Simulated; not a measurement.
## Collinear magnetic orders of Mn7BiO12

Does Mn7BiO12 prefer parallel or opposed moments?

Method: PBEsol with U = 4 eV on Mn d; plane-wave spin-polarised DFT, collinear, default PAW files, self-consistent single point.

### Step 1. The starting structure

The structure is monoclinic, space group Cm (No. 8). The conventional cell has a = 10.743 Å, b = 7.522 Å, c = 7.625 Å, α = 90.00°, β = 134.65°, γ = 90.00°. Nearest to Mn lie 4 O at 1.96 to 2.00 Å. Nearest to Mn lie 4 O at 1.96 Å. Nearest to Mn lie 4 O at 1.95 to 1.97 Å. Mn has 6 O at 1.94 to 2.15 Å nearest. Nearest to Mn lie 6 O at 1.95 to 2.15 Å. Nearest to Bi lie 8 O at 2.36 to 2.76 Å. Farther neighbours and most contacts between anions are not listed.

### Step 2. Run 1 (ferro +++++++)

A self-consistent run from these starting moments shows which magnetic state they lead to.

All moments start parallel, the simplest order.

The input, input.yaml:

```yaml
crystal:
  lattice:
    - [5.371688, -3.761209, 0.0]
    - [5.371688, 3.761209, 0.0]
    - [-5.358591, 0.0, 5.424921]
  atoms:
    - { symbol: Mn, position: [0.994469, 0.994469, 0.489726], spin: 4.5 }
    - { symbol: Mn, position: [0.49966, 0.49966, 0.002565], spin: 4.5 }
    - { symbol: Mn, position: [0.503355, 0.503355, 0.502024], spin: 4.5 }
    - { symbol: Mn, position: [0.485788, 0.001857, 0.999121], spin: 4.5 }
    - { symbol: Mn, position: [0.001857, 0.485788, 0.999121], spin: 4.5 }
    - { symbol: Mn, position: [0.499871, 0.002177, 0.497058], spin: 4.5 }
    - { symbol: Mn, position: [0.002177, 0.499871, 0.497058], spin: 4.5 }
    - { symbol: Bi, position: [0.967362, 0.967362, 0.987698] }
    - { symbol: O, position: [0.165046, 0.165046, 0.850303] }
    - { symbol: O, position: [0.810573, 0.810573, 0.487626] }
    - { symbol: O, position: [0.825759, 0.825759, 0.122192] }
    - { symbol: O, position: [0.173695, 0.173695, 0.480966] }
    - { symbol: O, position: [0.3174, 0.6998, 0.837057] }
    - { symbol: O, position: [0.6998, 0.3174, 0.837057] }
    - { symbol: O, position: [0.524315, 0.86998, 0.687392] }
    - { symbol: O, position: [0.86998, 0.524315, 0.687392] }
    - { symbol: O, position: [0.676959, 0.293334, 0.162012] }
    - { symbol: O, position: [0.293334, 0.676959, 0.162012] }
    - { symbol: O, position: [0.500307, 0.139896, 0.328309] }
    - { symbol: O, position: [0.139896, 0.500307, 0.328309] }
magnetization:
  spin_polarized: true
kpoints:
  mp_grid: { grid: [4, 4, 4] }
hamiltonian:
  xc: pbesol
  hubbard:
    sites: [{ species: Mn, l: d, u_eff: 4.0 }]
    projectors: ortho-atomic
scf:
  occupations: { method: fermi_dirac, width: 0.05 }
checkpoint:
  write: ground.run
  compress: false
  write_wavefunctions: false
  write_every: 100000
```

Command:

```sh
$ dft run input.yaml --threads 16 --pin off --max-ram 30720MiB --backend cpu --events-out ev --progress --plain --runs-dir out
```

Numbers of over 12 decimals in the logs are rounded to 6 here.

Log:

```text
Engine: dft, aarch64-unknown-linux-gnu
Pseudopotentials: kind: paw
Pseudopotential: Mn, paw, valence charge 15, recommended cutoff 420 eV (normal), Mn.paw
Pseudopotential: Bi, paw, valence charge 15, recommended cutoff 420 eV (normal), Bi.paw
Pseudopotential: O, paw, valence charge 6, recommended cutoff 420 eV (normal), O.paw
Functional definition: PBEsol
  exchange = pbesol_x
  correlation = pbesol_c
Crystal: 20 atoms, lattice volume = 219.211 Å³
Basis set: ecut = 420 eV, 4247 PW (Γ)
Bands: 135, of which v1, the nominal top of the filled ones, is band 96 counted from 1 (95 counted from 0)
Symmetry: 2 space group operations
Space group: Cm (ITA 8), of the structure as read, at distance tolerance 6.0e-5 Å
Magnetic group: BNS 8.32 (UNI 39), of the structure as read, at distance tolerance 6.0e-5 Å
k-points: 24 of 64 (time reversal used)
Non-local potential: Mn, projectors of the file, l = 0: 3, l = 1: 2, l = 2: 3, l = 3: 1
Non-local potential: Bi, projectors of the file, l = 0: 2, l = 1: 2, l = 2: 2, l = 3: 2
Non-local potential: O, projectors of the file, l = 0: 2, l = 1: 2, l = 2: 1
PAW form: soft (Blöchl's): semilocal exchange-correlation on the pseudo side does not see the compensation charge
PAW frozen core: Mn, regenerated for the run's functional, and the local potential with it (the file was generated under x = pbe(κ = 0.804, μ = 0.219515), c = pbe(β = 0.066725))
PAW frozen core: Bi, regenerated for the run's functional, and the local potential with it (the file was generated under x = pbe(κ = 0.804, μ = 0.219515), c = pbe(β = 0.066725))
PAW frozen core: O, regenerated for the run's functional, and the local potential with it (the file was generated under x = pbe(κ = 0.804, μ = 0.219515), c = pbe(β = 0.066725))
PAW one-centre angular grid: Mn, 590 points (default); XC on 64 Gauss nodes
PAW one-centre angular grid: Bi, 590 points (default); XC on 64 Gauss nodes
PAW one-centre angular grid: O, 110 points (default); XC on 64 Gauss nodes
Initial density: superposition of atomic densities (chi_scale 0.1, normalization cell, long waves kept (reshape's long-wave potential 0.03 eV rms))
Starting moments: Σ|m| = 31.5 μB on 7 of 20 sites
Initial wavefunctions: pseudopotential atomic-orbital guess
Functional: x = pbesol(κ = 0.804, μ = 0.123457), c = pbesol(β = 0.046)
SCF iter   1: F=—  HF=-46047.296052 eV  |F-HF|=—  |Δ(HF+E_count)|=         —  Δρ=8.90e-2 (↑8.90e-2 ↓8.62e-2)  dr2=6.04e1  dr2_m=8.82e-1  M=28.014 μB ∫|m|=30.396 μB  β_m=0.30  ethr=3.10e-3  ⟨swp⟩=5.6  Hψ=22006  notcnv=0  defer=70
preconditioner: auto → Kerker (q_TF=auto, 2.669 Å⁻¹)  [metal: Δε(μ)=0.004 eV  Ē_g=13.001 eV  σ=0.050 eV  W_gap=0.02  n_scr=78 (ndim 8)  ℏωp=29.2 eV  f_vac=0.000  D(μ)=9.32/eV (n_scr^D=78)]
spin=Collinear: Kerker preconditioning applied to the charge; magnetization (m = ρ↑ − ρ↓) channel mixes plain (no charge-response kernel on spin).
SCF iter   2: F=—  HF=-46040.029021 eV  |F-HF|=—  |Δ(HF+E_count)|=    7.27e0  Δρ=3.32e-2 (↑3.32e-2 ↓3.10e-2)  dr2=6.13e0  dr2_m=9.03e-1  M=28.000 μB ∫|m|=31.345 μB  β_m=1.00  ethr=3.10e-3  ⟨swp⟩=3.0  Hψ=13997  notcnv=0  defer=695
SCF iter   3: F=—  HF=-46041.295596 eV  |F-HF|=—  |Δ(HF+E_count)|=    1.27e0  Δρ=1.84e-2 (↑1.84e-2 ↓1.35e-2)  dr2=2.54e0  dr2_m=4.29e-2  M=28.000 μB ∫|m|=31.513 μB  β_m=1.00  ethr=3.10e-3  ⟨swp⟩=2.8  Hψ=9907  notcnv=0  defer=729
SCF iter   4: F=—  HF=-46041.410635 eV  |F-HF|=—  |Δ(HF+E_count)|=   1.15e-1  Δρ=9.86e-3 (↑9.86e-3 ↓5.09e-3)  dr2=3.45e-1  dr2_m=2.27e-2  M=28.000 μB ∫|m|=31.423 μB  β_m=0.30  ethr=1.32e-3  ⟨swp⟩=3.0  Hψ=12245  notcnv=0  defer=830
SCF iter   5: F=—  HF=-46041.632622 eV  |F-HF|=—  |Δ(HF+E_count)|=   2.22e-1  Δρ=5.99e-3 (↑5.99e-3 ↓3.01e-3)  dr2=1.18e-1  dr2_m=1.47e-2  M=28.000 μB ∫|m|=31.341 μB  β_m=0.30  ethr=1.80e-4  ⟨swp⟩=2.5  Hψ=9927  notcnv=0  defer=837
Mixer restart at iter 5: flushing history
spin-set hold released at iteration 5 (site moments contracting): the magnetisation degrees of freedom join the quasi-Newton model from the next iteration; the mixer history was flushed
SCF iter   6: F=—  HF=-46041.750711 eV  |F-HF|=—  |Δ(HF+E_count)|=   1.18e-1  Δρ=5.68e-3 (↑5.68e-3 ↓2.34e-3)  dr2=9.19e-2  dr2_m=1.65e-2  M=28.000 μB ∫|m|=31.247 μB  β_m=0.65  ethr=6.14e-5  ⟨swp⟩=2.2  Hψ=6632  notcnv=0  defer=837
SCF iter   7: F=—  HF=-46041.917140 eV  |F-HF|=—  |Δ(HF+E_count)|=   1.66e-1  Δρ=2.74e-3 (↑2.14e-3 ↓2.74e-3)  dr2=2.56e-2  dr2_m=4.33e-3  M=28.000 μB ∫|m|=30.924 μB  β_m=0.66  ethr=4.79e-5  ⟨swp⟩=3.4  Hψ=11159  notcnv=0  defer=837
SCF iter   8: F=—  HF=-46041.917975 eV  |F-HF|=—  |Δ(HF+E_count)|=   8.35e-4  Δρ=2.11e-3 (↑2.11e-3 ↓8.11e-4)  dr2=7.66e-3  dr2_m=3.65e-3  M=28.000 μB ∫|m|=30.850 μB  β_m=0.83  ethr=1.34e-5  ⟨swp⟩=2.5  Hψ=11901  notcnv=0  defer=844
SCF iter   9: F=—  HF=-46041.919758 eV  |F-HF|=—  |Δ(HF+E_count)|=   1.78e-3  Δρ=1.31e-3 (↑1.31e-3 ↓3.96e-4)  dr2=4.17e-3  dr2_m=9.76e-4  M=28.000 μB ∫|m|=30.786 μB  β_m=0.68  ethr=3.99e-6  ⟨swp⟩=2.4  Hψ=10910  notcnv=0  defer=839
SCF iter  10: F=—  HF=-46041.919704 eV  |F-HF|=—  |Δ(HF+E_count)|=   5.38e-5  Δρ=2.18e-4 (↑2.18e-4 ↓2.02e-4)  dr2=4.26e-4  dr2_m=4.53e-5  M=28.000 μB ∫|m|=30.746 μB  β_m=0.67  ethr=2.17e-6  ⟨swp⟩=2.3  Hψ=9312  notcnv=0  defer=839
SCF iter  11: F=—  HF=-46041.919653 eV  |F-HF|=—  |Δ(HF+E_count)|=   5.18e-5  Δρ=8.98e-5 (↑8.98e-5 ↓6.92e-5)  dr2=9.86e-5  dr2_m=4.23e-6  M=28.000 μB ∫|m|=30.734 μB  β_m=0.83  ethr=2.22e-7  ⟨swp⟩=2.5  Hψ=8849  notcnv=0  defer=838
SCF iter  12: F=—  HF=-46041.919640 eV  |F-HF|=—  |Δ(HF+E_count)|=   1.29e-5  Δρ=9.00e-5 (↑9.00e-5 ↓5.43e-5)  dr2=4.38e-5  dr2_m=1.64e-6  M=28.000 μB ∫|m|=30.730 μB  β_m=0.74  ethr=5.14e-8  ⟨swp⟩=2.3  Hψ=9125  notcnv=0  defer=838
SCF iter  13: F=—  HF=-46041.919631 eV  |F-HF|=—  |Δ(HF+E_count)|=   8.88e-6  Δρ=3.36e-5 (↑3.36e-5 ↓1.44e-5)  dr2=5.18e-6  dr2_m=6.26e-7  M=28.000 μB ∫|m|=30.730 μB  β_m=0.85  ethr=2.28e-8  ⟨swp⟩=2.0  Hψ=7956  notcnv=0  defer=838
SCF iter  14: F=—  HF=-46041.919631 eV  |F-HF|=—  |Δ(HF+E_count)|=   2.59e-7  Δρ=1.70e-5 (↑1.70e-5 ↓8.12e-6)  dr2=1.56e-6  dr2_m=6.30e-8  M=28.000 μB ∫|m|=30.731 μB  β_m=0.93  ethr=2.70e-9  ⟨swp⟩=2.0  Hψ=8723  notcnv=0  defer=835
SCF iter  15: F=—  HF=-46041.919630 eV  |F-HF|=—  |Δ(HF+E_count)|=   2.07e-7  Δρ=6.61e-6 (↑6.61e-6 ↓4.60e-6)  dr2=2.72e-7  dr2_m=1.28e-8  M=28.000 μB ∫|m|=30.731 μB  β_m=0.89  ethr=8.12e-10  ⟨swp⟩=2.1  Hψ=8440  notcnv=0  defer=835
SCF iter  16: F=-46041.919630 eV  HF=-46041.919630 eV  |F-HF|=4.49e-8  |Δ(HF+E_count)|=   3.66e-8  Δρ=3.44e-6 (↑3.44e-6 ↓2.44e-6)  dr2=5.62e-8  dr2_m=3.79e-9  M=28.000 μB ∫|m|=30.732 μB  ethr=5.21e-11  ⟨swp⟩=2.7  Hψ=12268  notcnv=0
SCF 1 converged in 16 iterations: F = -46041.919630 eV  dr2 = 5.62e-8
  greatest PAW one-centre occupation: 1.002 electrons in one spin orbital (limit 2), on the Mn atom at site 5 (counted from 0), in its partial waves of l = 1
SCF converged after 16 iterations
Magnetization: 28.0000 μB (110.0000 up, 82.0000 down)
Absolute magnetization: 30.7814 μB (∫|ρ↑−ρ↓|, with the PAW one-centre terms)
Spin contamination: 0.9456 ħ² per cell (⟨S²⟩ above its minimum at these occupations)
Per-site moments (μB) at R_I (Å): [(3.557647, 0.807938), (3.522520, 0.808436), (3.517189, 0.804420), (3.468225, 0.801657), (3.468225, 0.801657), (3.506831, 0.805721), (3.506831, 0.805721), (0.021585, 0.972562), (-0.102459, 0.807938), (-0.097918, 0.810333), (-0.093405, 0.825004), (-0.103836, 0.813865), (-0.088090, 0.801657), (-0.088090, 0.801657), (-0.092979, 0.813239), (-0.092979, 0.813239), (-0.086547, 0.809480), (-0.086547, 0.809480), (-0.091534, 0.804420), (-0.091534, 0.804420)]
Free energy (F): -46041.919630 eV
Harris-Foulkes:  -46041.919630 eV  (|F-HF|=4.49e-8)
Internal energy: -46041.895211 eV  (E = F + TS)
E sigma→0 (E₀):  -46041.907420 eV
Entropy (-TS):   -0.024420 eV (-1.221 meV/atom)
Fermi energy:    11.091112 eV
--- Per-component energies (eV) ---
  E_band       = -2096.250212
  E_kinetic    = 4460.093862
  E_local      = -19383.078598  (includes V_loc(G=0)·N_el)
  E_nonlocal   = 2876.786772
  E_hartree    = 7525.706080
  E_xc         = -1796.880223
  E_vxc        = -2257.972230  (∫ρ·V_xc dr)
  E_hubbard    = 10.591137  (on-site DFT+U / exact-exchange correction)
  E_vhub       = -50.618605  (the Hubbard potential's part of the band-sum identity)
  E_paw        = -21232.130119  (= ΣΔE_a)
  E_vpaw       = -2792.906766  (= ΣTr[D̂ρ^β])
  E_aug_tail   = 0.028468  (compensation charges beyond the density's cutoff)
  E_ewald      = -18504.713349
  E_core_change = 1.700759  (= ΣΔE_core)
  E_smearing   = -0.024420  (= −TS)
  E_closure    = 0.000000  (closes the sum)
  Σ components = -46041.919630   (vs F -46041.919630, Δ=0.00e0)
Occupation matrices written to <dir>
```

It took 19 s on 16 threads of Arm Neoverse V2, shared host; peak memory 3.1 GiB; 4.4 min of CPU time.

Reading the cycles: dr2 is the Hartree energy of the density residual (eV), the measure of convergence; HF is the Harris–Foulkes estimate of the energy, which meets the free energy F at convergence.

Site moment by atom:

```tsv
atom	site moment (μB)
Mn1	3.56
Mn2	3.52
Mn3	3.52
Mn4	3.47
Mn5	3.47
Mn6	3.51
Mn7	3.51
Bi8	0.02
O9	-0.10
O10	-0.10
O11	-0.09
O12	-0.10
O13	-0.09
O14	-0.09
O15	-0.09
O16	-0.09
O17	-0.09
O18	-0.09
O19	-0.09
O20	-0.09
```

The run ends ferromagnetic, with moments up to 3.56 μB.

(Part 1 of 2 ends here.)

[Logs and program files are shortened in this print: banners, set-up blocks, solver, clock and traceback lines can be left out without a mark of their own.]

[Logs are printed without paths, hosts, clocks, repeated set-up lines and the standing remarks that a program may print on its own settings, such as how far it seeks lower states.]

[Hosts, paths, dates, database ids (printed as entryN), source tags and the programs' standing remarks are cut or masked in the printed files.]

[Where a cell is said to come from a database of computed structures, the database is the Materials Project.]
